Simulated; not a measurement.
# H_i (bond centre, by F) (+1) in a 48-atom cell of ScF3 (Pm-3m), part 2 of 2

Wanted: the geometry of H_i (bond centre, by F) at charge +1 in ScF3 (Pm-3m), and the states that it brings. We take a cell of 48 host atoms with 1 H put in.

Plane-wave PAW DFT, LDA; relaxation and single points of a defect supercell at fixed charge in a uniform background.

So far. Step 2 (Relaxing the atoms, LDA): Among the atoms that came to bonding distance: F46–H49 1.08 Å (from 2.22).

### 3. Levels and charges at this geometry

Level of this step: plane-wave PAW DFT, LDA; single point of a charged defect supercell on the structure relaxed with LDA.

This run also reports how far each state near the gap is spread.

qp1.point/input.yaml

```yaml
crystal:
  checkpoint: "../qp1.relax_smeared.run"
  host: checkpoint
total_charge: 1
basis:
  ecutwfc: 420
  xc_grid: 2
hamiltonian:
  xc: lda
kpoints:
  mp_grid: { grid: [1, 1, 1] }
scf:
  occupations: { method: fermi_dirac, width: 0.01 }
  max_iter: 100
output:
  forces: true
  eigenvalues: true
  charged_corrections:
    epsilon: 2.25
    static_epsilon: 8.33
    defect_position: [0.499517, 0.250483, 0.500241]
  eigenstates: { localisation: true }
  populations: true
  band_densities: [{ bands: [v1, v1] }, { bands: [c1, c1] }]
  write_density: true
  write_potential: true
  volumetric_format: npy
  elf: true
checkpoint:
  write: "../qp1.point.run"
  compress: false
  write_wavefunctions: false
  write_every: 100000
```

Run with:

```
> dft run input.yaml --threads 4 --pin off --max-ram 7536MiB --backend cpu --events-out ev --progress --plain --runs-dir out
```

Numbers of over 12 decimals in the logs are rounded to 6 here.

Log:

```text
[...]
crystal.checkpoint: the structure is that of <dir>, a `relax` run, at its step 18: its result, under lda at a charge of 1 e; 49 atoms read, 0 with a starting moment; no density is read with it (checkpoint.read); crystal.structure_sha256 for this input is
[...]
Crystal: 49 atoms, lattice volume = 752.610 Å³
Basis set: ecut = 420 eV, 14745 PW (Γ), exchange–correlation on 120×120×160 points (8 copies of the dense FFT grid, shifted against one another)
Bands: 241, of which v1, the nominal top of the filled ones, is band 192 counted from 1 (191 counted from 0)
Symmetry: 1 space group operations
[...]
k-points: 1
[...]
SCF iter   1: F=—  HF=-53752.345400 eV  |F-HF|=—  |Δ(HF+E_count)|=         —  Δρ=1.17e-2  dr2=8.59e-1  ethr=1.77e-3  ⟨swp⟩=4.0  Hψ=863  notcnv=0  defer=12
[...]
SCF iter   9: F=-53752.118397 eV  HF=-53752.118397 eV  |F-HF|=3.10e-8  |Δ(HF+E_count)|=   1.89e-7  Δρ=1.50e-6  dr2=1.75e-8  ethr=2.60e-11  ⟨swp⟩=14.0  Hψ=1680  notcnv=0
SCF 1 converged in 9 iterations: F = -53752.118397 eV  dr2 = 1.75e-8
[...]
SCF converged after 9 iterations
Free energy (F): -53752.118397 eV
[...]
Internal energy: -53752.118397 eV  (E = F + TS)
E sigma→0 (E₀):  -53752.118397 eV
Fermi energy:    2.783152 eV
[...]
--- Forces (eV/Å), atoms counted from 1 ---
  atom   1  Sc    -0.00011315     0.00029270     0.00020871
  atom   2  Sc     0.00021324    -0.00056730     0.00043393
  [... 2 atoms left out ...]
  atom   5  Sc    -0.00020591     0.00007055    -0.00033348
  [... 8 atoms left out ...]
  atom  14  F      0.00023457     0.00139094    -0.00083444
  [... 5 atoms left out ...]
  atom  20  F      0.00094914     0.00000511    -0.00074251
  [... 7 atoms left out ...]
  atom  28  Sc    -0.00038898    -0.00031159     0.00133344
  [... 5 atoms left out ...]
  atom  34  F     -0.00037409    -0.00004196     0.00012575
  [... 1 atom left out ...]
  atom  36  F     -0.00033101     0.00032863     0.00054440
  atom  37  F      0.00035985    -0.00041442    -0.00022033
  [... 5 atoms left out ...]
  atom  43  F     -0.00100838     0.00048124     0.00062195
  [... 2 atoms left out ...]
  atom  46  F      0.00081322     0.00107114    -0.00164584
  [... 2 atoms left out ...]
  atom  49  H     -0.00014442    -0.00356591     0.00186009
  max |Σ_I F_I| component: 1.26e-5 eV/Å
--- Charged-cell corrections in eV (Makov–Payne, q = +1.000 e, ε = 2.250 of the electrons, 8.330 with the ions) ---
[...]
E_corr1          = +0.992460  (monopole, q²α_M/2εL)
  F Makov-Payne    = n/a  (the rows are of the electrons' constant alone; dft place-levels tells what screens the charge)
[...]
--- Band table (eV) ---
[...]
--- Löwdin populations: 49 sites ---
  site symbol       q [e]
     0     Sc      9.5964
     1     Sc      9.6016
  [... 2 atoms left out ...]
     4     Sc      9.6021
  [... 8 atoms left out ...]
    13      F      7.4277
  [... 5 atoms left out ...]
    19      F      7.4333
  [... 7 atoms left out ...]
    27     Sc      9.5944
  [... 5 atoms left out ...]
    33      F      7.4357
  [... 1 atom left out ...]
    35      F      7.4353
    36      F      7.4012
  [... 5 atoms left out ...]
    42      F      7.3963
  [... 2 atoms left out ...]
    45      F      7.3941
  [... 2 atoms left out ...]
    48      H      0.5400
  spilling = 0.002311 (of n_electrons = 384.000000)
--- Band densities, each state counted as filled ---
  window                                       electrons  max residual (eV)  cut levels
  bands: [v1, v1]                               2.000000             3.2e-9           0
  bands: [c1, c1]                               2.000000             9.4e-5           0
```

Wall time 3 s (4 threads of Intel Xeon 6975P-C (Granite Rapids), shared host); peak memory 0.86 GiB.

States next to the filling edge at the first k-point, on the run's own zero (eigenstates.tsv). The participation number counts the atoms that a state is spread over, of 49; bands count from 0.

| spin | band | energy (eV) | occupation | participation | largest share on | share |
| --- | --- | --- | --- | --- | --- | --- |
| both | 186 | -0.480 | 2.00 | 19.0 | F19 | 0.09 |
| both | 187 | -0.465 | 2.00 | 14.2 | F22 | 0.15 |
| both | 188 | -0.447 | 2.00 | 14.8 | F7 | 0.16 |
| both | 189 | -0.410 | 2.00 | 14.8 | F19 | 0.11 |
| both | 190 | -0.381 | 2.00 | 11.1 | F18 | 0.14 |
| both | 191 | -0.374 | 2.00 | 9.6 | F17 | 0.16 |
| both | 192 | 5.936 | 0.00 | 7.7 | Sc28 | 0.26 |
| both | 193 | 5.991 | 0.00 | 11.8 | Sc28 | 0.21 |
| both | 194 | 6.085 | 0.00 | 15.8 | Sc28 | 0.14 |
| both | 195 | 6.128 | 0.00 | 8.9 | Sc25 | 0.17 |
| both | 196 | 6.288 | 0.00 | 4.3 | Sc28 | 0.46 |

Under LDA at the zone centre alone, the highest filled state is spread over 10 of 49 atoms, and the lowest empty one, 6.31 eV above it, is spread over 8 of 49 atoms.

Valence electrons by atom (Löwdin), nearest atoms first, with the excess over far atoms of the same element, which can also hold differences between inequivalent host sites (the log counts sites from 0):

| atom | distance from the centre (Å) | electrons | excess |
| --- | --- | --- | --- |
| F14 | 1.00 | 7.428 | -0.002 |
| Sc28 | 1.17 | 9.594 | -0.005 |
| H49 | 1.51 | 0.540 | - |
| F46 | 2.05 | 7.394 | -0.035 |
| F34 | 2.18 | 7.436 | 0.006 |
| F36 | 2.19 | 7.435 | 0.006 |
| F43 | 2.32 | 7.396 | -0.033 |
| Sc5 | 2.99 | 9.602 | 0.003 |

Smooth density of the highest filled band in the bc plane at fractional x = 0.500, through the centre, with atoms of Sc and F within 0.45 Å of it.

Ten steps, logarithmic in the rise over the least value, from '_' (0.00 × 1e-2 Å⁻³) to '@' (3.10 × 1e-2 Å⁻³), each cell a mean:
```
**--..______..::::____________________________..--
....________::**@@++..____________________________
____________..++%%**::________..::..______________
______________..::::..________--##**..____________
______________________________..++==..____________
::________________________________________________
__________________________________________________
__________________________________________________
________________________________..________________
________________________________::::______________
________________________________....______________
==..____________________________________________::
::..______________________________________________
__________________________________________________
__________________________________________________
__________________________________________________
--..__________________________________________::==
@@==..______________________________________..==@@
%%==..________....____________________________::**
....__________--**--______________________________
______________..--::______________________________
________________________________::::______________
::______________________________....__________::--
%%--__________________________________________--##
```
Columns run along b (8.9 Å), rows up along c (11.2 Å). Atoms in or near the plane, at fractional coordinates: Sc at (0.17, 0.09), Sc at (0.50, 0.25), Sc at (0.83, 0.42), F at (0.33, 0.17), F at (0.66, 0.34), F at (0.00, 0.00), F at (0.00, 0.25), F at (0.31, 0.42), F at (0.67, 0.09), Sc at (0.16, 0.60), Sc at (0.51, 0.75), Sc at (0.83, 0.92), F at (0.34, 0.67), F at (0.67, 0.84) and more.

Smooth density of the lowest empty band in the bc plane at fractional x = 0.500, through the centre, with atoms of Sc and F within 0.45 Å of it.

Values in Å⁻³, 13 rows by 16 columns, each cell a mean:
```
0.00 0.00 0.01 0.01 0.00 0.00 0.00 0.00 0.00 0.00 0.01 0.04 0.10 0.14 0.05 0.01
0.01 0.00 0.00 0.00 0.00 0.00 0.00 0.01 0.01 0.00 0.00 0.00 0.03 0.13 0.08 0.03
0.01 0.00 0.00 0.00 0.00 0.01 0.04 0.07 0.08 0.01 0.00 0.00 0.01 0.02 0.01 0.00
0.00 0.01 0.03 0.01 0.00 0.01 0.02 0.07 0.13 0.08 0.02 0.00 0.00 0.00 0.00 0.00
0.04 0.09 0.17 0.06 0.01 0.01 0.00 0.02 0.03 0.01 0.00 0.00 0.00 0.00 0.00 0.01
0.01 0.05 0.26 0.23 0.10 0.01 0.00 0.00 0.00 0.00 0.00 0.00 0.00 0.01 0.00 0.00
0.01 0.01 0.07 0.04 0.01 0.01 0.00 0.00 0.00 0.00 0.00 0.02 0.03 0.09 0.03 0.01
0.01 0.00 0.00 0.00 0.00 0.00 0.00 0.00 0.00 0.00 0.00 0.02 0.09 0.15 0.09 0.02
0.00 0.00 0.00 0.00 0.00 0.01 0.01 0.04 0.06 0.00 0.00 0.00 0.02 0.07 0.02 0.01
0.00 0.00 0.00 0.00 0.00 0.01 0.06 0.13 0.15 0.07 0.01 0.00 0.00 0.00 0.00 0.00
0.00 0.01 0.03 0.01 0.00 0.00 0.00 0.05 0.10 0.04 0.02 0.00 0.00 0.00 0.00 0.00
0.02 0.06 0.10 0.07 0.02 0.01 0.00 0.00 0.01 0.00 0.00 0.00 0.00 0.00 0.00 0.00
0.00 0.01 0.06 0.06 0.03 0.01 0.00 0.00 0.00 0.00 0.00 0.00 0.01 0.03 0.01 0.00
```
Columns run along b (8.9 Å), rows up along c (11.2 Å). Atoms in or near the plane, at fractional coordinates: Sc at (0.17, 0.09), Sc at (0.50, 0.25), Sc at (0.83, 0.42), F at (0.33, 0.17), F at (0.66, 0.34), F at (0.00, 0.00), F at (0.00, 0.25), F at (0.31, 0.42), F at (0.67, 0.09), Sc at (0.16, 0.60), Sc at (0.51, 0.75), Sc at (0.83, 0.92), F at (0.34, 0.67), F at (0.67, 0.84) and more.

ELF in the bc plane at fractional x = 0.500, through the centre, with atoms of Sc and F within 0.45 Å of it. It is the smooth field of the valence electrons, not physical close to the nuclei.

Ten even steps from '_' (0.00) to '@' (0.81), each cell a mean:
```
%%@@%%::__::**@@@@%%++..____________--%%%%##==++@@
%%%%##::__==@@@@##@@@@==__..==++==::==%%--==##--==
..::::____::##@@@@@@@@==__::##@@@@%%--++####%%==__
--..________::++##**--::....**@@##%%%%----++==::--
@@##==__________....==##%%**--##@@@@@@##..__--%%@@
##@@##::__..====--..**%%==**##::++%%%%++__..**@@%%
%%@@##::__==%%@@@@**--######%%::__..::..____==%%@@
##==::::::::%%@@##@@**::==++--::----..________--**
__::##%%%%====%%%%@@@@==__..==%%@@@@##--__________
::::##**++%%--==%%@@%%==__..##@@##%%@@##..__::++++
@@++==##%%%%==__..::::..____++@@@@%%@@##..__++@@@@
##@@**::----::----..________..--**##++::::..--@@%%
%%@@@@--__::##@@@@%%==______________::##%%##==++@@
%%%%##--__--%%@@@@@@%%::__..++**++::--%%====%%----
..::::____..**@@@@@@##::__--%%@@@@%%==++##**%%++__
--..________..==++==::......##@@##%%%%----++==::--
@@%%==______________++%%%%**--##@@@@@@**____--%%@@
##@@##::__::++**==..**##--++##::++####==__..**@@%%
%%@@##::__==@@@@@@##--##****%%--__......____==%%@@
##++--::..::%%%%**@@##::++**==::----..________--**
....**%%%%++==%%@@@@@@==__..==%%@@@@##--__________
::::##**::##++::**%%##--__::##@@%%%%@@**____--++++
@@++==##**%%##..__....____..++@@@@@@@@++__..**@@@@
##@@++--++++--::--::________..==****==::::..==@@%%
```
Columns run along b (8.9 Å), rows up along c (11.2 Å). Atoms in or near the plane, at fractional coordinates: Sc at (0.17, 0.09), Sc at (0.50, 0.25), Sc at (0.83, 0.42), F at (0.33, 0.17), F at (0.66, 0.34), F at (0.00, 0.00), F at (0.00, 0.25), F at (0.31, 0.42), F at (0.67, 0.09), Sc at (0.16, 0.60), Sc at (0.51, 0.75), Sc at (0.83, 0.92), F at (0.34, 0.67), F at (0.67, 0.84) and more.

From the caveats of place-levels on the LDA run of this state at the zone centre alone, each cut to its opening words:

- charge +1: it parts from the run at its places by a charge that spreads by about 3.7 Å along one vector (1.4 Å or more is wide), by its potential at epsilon 2.25, taken [...]
- charge +1: its only k-point is the zone centre, where a defect's energies can be off by tenths of an eV or more
- charge +1: its alignment with the host at atomic sites is doubtful: the mean over the far sites moves by -0.0634 eV from their farther parts to their nearer, more than [...]
- charge +1: its displacements don't fall off away from the defect: farther atoms stand 0.055 Å off the host's places

### 4. Results

```yaml
charge: +1
total_moment: none, the run has no spin polarisation
energy_gained_in_the_first_finished_relaxation_of_this_state_as_set_up: 14.62 eV, from the start as set up
largest_displacement_from_the_places_given_at_the_start: 1.52 Å
neighbours_of_h49: F 1.08, F 1.25, Sc 2.25, F 2.51, F 2.77, F 2.79, F 2.82 Å
highest_filled_state_at_the_first_k_point: spread over 10 of 49 atoms
lowest_empty_state_at_the_first_k_point: 6.31 eV above it, spread over 8 of 49 atoms
```

In words: At charge +1 the cell relaxes by 14.62 eV from its start (a figure that depends in part on that start) in its first finished relaxation; after the last one (LDA) atoms stand up to 1.52 Å from the places given at the start; at the first k-point the highest filled state is spread over 10 of 49 atoms and the lowest empty one lies 6.31 eV above it. place-levels (LDA) holds charge +1 at 0 μB. The energy fell by 14.615 eV from the randomly displaced start; against the sites as typed, H49 ends farthest off, by 1.52 Å, once the mean shift is taken out. H49 ends 1.51 Å from where it was put, so the defect's name tells the start alone. Against a neutral run at the same places, place-levels reads the difference in charge as wide (3.65 Å where it is widest against the cell, wide from 1.38 Å); the carrier so read can be that of either run. Keep in mind: sampling at the zone centre alone can move energies of charged and open-shell states by tenths of an eV or more in cells of this size; the images are only 8.9 Å apart; LDA makes the gap too small and tends to spread out bound carriers.

[Logs are printed without paths, hosts, clocks, repeated set-up lines and the standing remarks that a program may print on its own settings, such as how far it seeks lower states.]

[Hosts, paths, dates, database ids (printed as entryN), source tags and the programs' standing remarks are cut or masked in the printed files.]

[A defect's name tells the site on which it was built; relaxed atoms can leave that site.]

[For some hosts the program warned that the k-mesh of the response run may be too coarse for force constants and the static dielectric constant; such warnings are not shown here.]
